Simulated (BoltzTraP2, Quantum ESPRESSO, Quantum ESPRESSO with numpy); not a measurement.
## CuI (Marshite): Seebeck coefficient, 600 K against p-type doping, fitted and tested on a withheld row

The database entry behind the starting cell differs from later determinations by our own check (about 0.15 % long (mineral sample)), so it need not match the best structure at ambient conditions.

System: CuI (Marshite), 1 Cu and 1 I in the cell, space group F-43m. Cell as run: a = 4.287, b = 4.287, c = 4.287 Å, angles 60.0, 60.0, 60.0°, 2 atoms. From the study “CuI (Marshite): band edges, effective masses and transport”.

Method: DFT LDA, scalar-relativistic, plane waves, PseudoDojo norm-conserving pseudopotentials (Quantum ESPRESSO 7.5). Settings shared by all rows: cutoff 92 Ry. The valence top is 3-fold degenerate, so holes have several branches whose masses depend on direction. Spin–orbit coupling, left out here, would split a branch off, which lowers the hole density of states and the p-type Seebeck coefficient. Semilocal functionals usually give gaps that are too small, and light masses that are too light along with them. Spin–orbit coupling is left out, which can shift and split bands of the heavier elements.

Boltzmann transport in rigid bands with a constant relaxation time, without phonon drag. Mean of the diagonal.

Computed values, one withheld:

| p-type doping (cm⁻³) | Seebeck coefficient, 600 K (μV/K) |
| --- | --- |
| 1.000e17 | ? |
| 1.000e18 | 688.4 |
| 3.000e18 | 594.0 |
| 1.000e19 | 490.4 |
| 3.000e19 | 396.3 |
| 1.000e20 | 294.4 |
| 3.000e20 | 205.2 |
| 1.000e21 | 120.1 |

In doubt: a PseudoDojo file used here is known to give poor structures and forces, which bears on pressures, cells, forces and phonons.

**Question.** What Seebeck coefficient, 600 K should the row at p-type doping = 1.000e17 cm⁻³ hold? Fit a suitable law to the other rows.

**Law.** For a non-degenerate semiconductor the Seebeck coefficient moves by (k/e) ln 10 = 198 μV/K for each decade of carriers, a straight line in log10 n. Only rows with |S| over 200 μV/K (a picked bound, near the onset of degeneracy) and past any maximum of |S| are used. In symbols, S = c0 + c1 log10 n, with Seebeck coefficient, 600 K in μV/K.

**Fit.** Least squares on 6 rows: the means are 19.2385 for log10 n and 444.783 for the value; the sums about the means are Sxx = 4.34129 and Sxy = -849.031. So c1 = Sxy/Sxx = -195.571 and c0 = 444.783 − c1 × 19.2385 = 4207.28.

| p-type doping (cm⁻³) | log10 n | computed | fit | computed − fit |
| --- | --- | --- | --- | --- |
| 1.000e18 | 18 | 688.4 | 687.00 | 1.40 |
| 3.000e18 | 18.477 | 594.0 | 593.71 | 0.29 |
| 1.000e19 | 19 | 490.4 | 491.43 | -1.03 |
| 3.000e19 | 19.477 | 396.3 | 398.14 | -1.84 |
| 1.000e20 | 20 | 294.4 | 295.86 | -1.46 |
| 3.000e20 | 20.477 | 205.2 | 202.57 | 2.63 |

The slope is -196 μV/K a decade, 99 % of the non-degenerate 198.

**Prediction.** At p-type doping = 1.000e17 cm⁻³, log10 n = 17, so the law predicts 882.57 μV/K. The computed value is 866.1 μV/K, 16.47 below the prediction (1.9 % of it). The row lies beyond the fitted rows, so this is an extrapolation. The miss is 10 times the rms residual of the fit, 1.61.

So the prediction fails: the law follows the fitted rows but not this one.

Measured cost of this study's runs, whether or not they are used above (Quantum ESPRESSO's pw.x, CuI, 2 atoms, cutoff 92 Ry), all on 8 MPI ranks of Arm Neoverse V2, shared host:

| run | level | k-mesh | dense mesh | wall time |
| --- | --- | --- | --- | --- |
| SCF | LDA, spin-polarised | 6×6×6 | – | 7.2 s |
| SCF | LDA | 8×8×8 | – | 7.1 s |
| states at fixed density | LDA | 18×18×18 | 18×18×18 | 24 s |
| bands at fixed density | LDA | – | – | 13 s |

Each time is that of one step. Some steps read the files of earlier runs, which need not all be listed here.

[Hosts, paths, dates, database ids (printed as entryN), source tags and the programs' standing remarks are cut or masked in the printed files.]
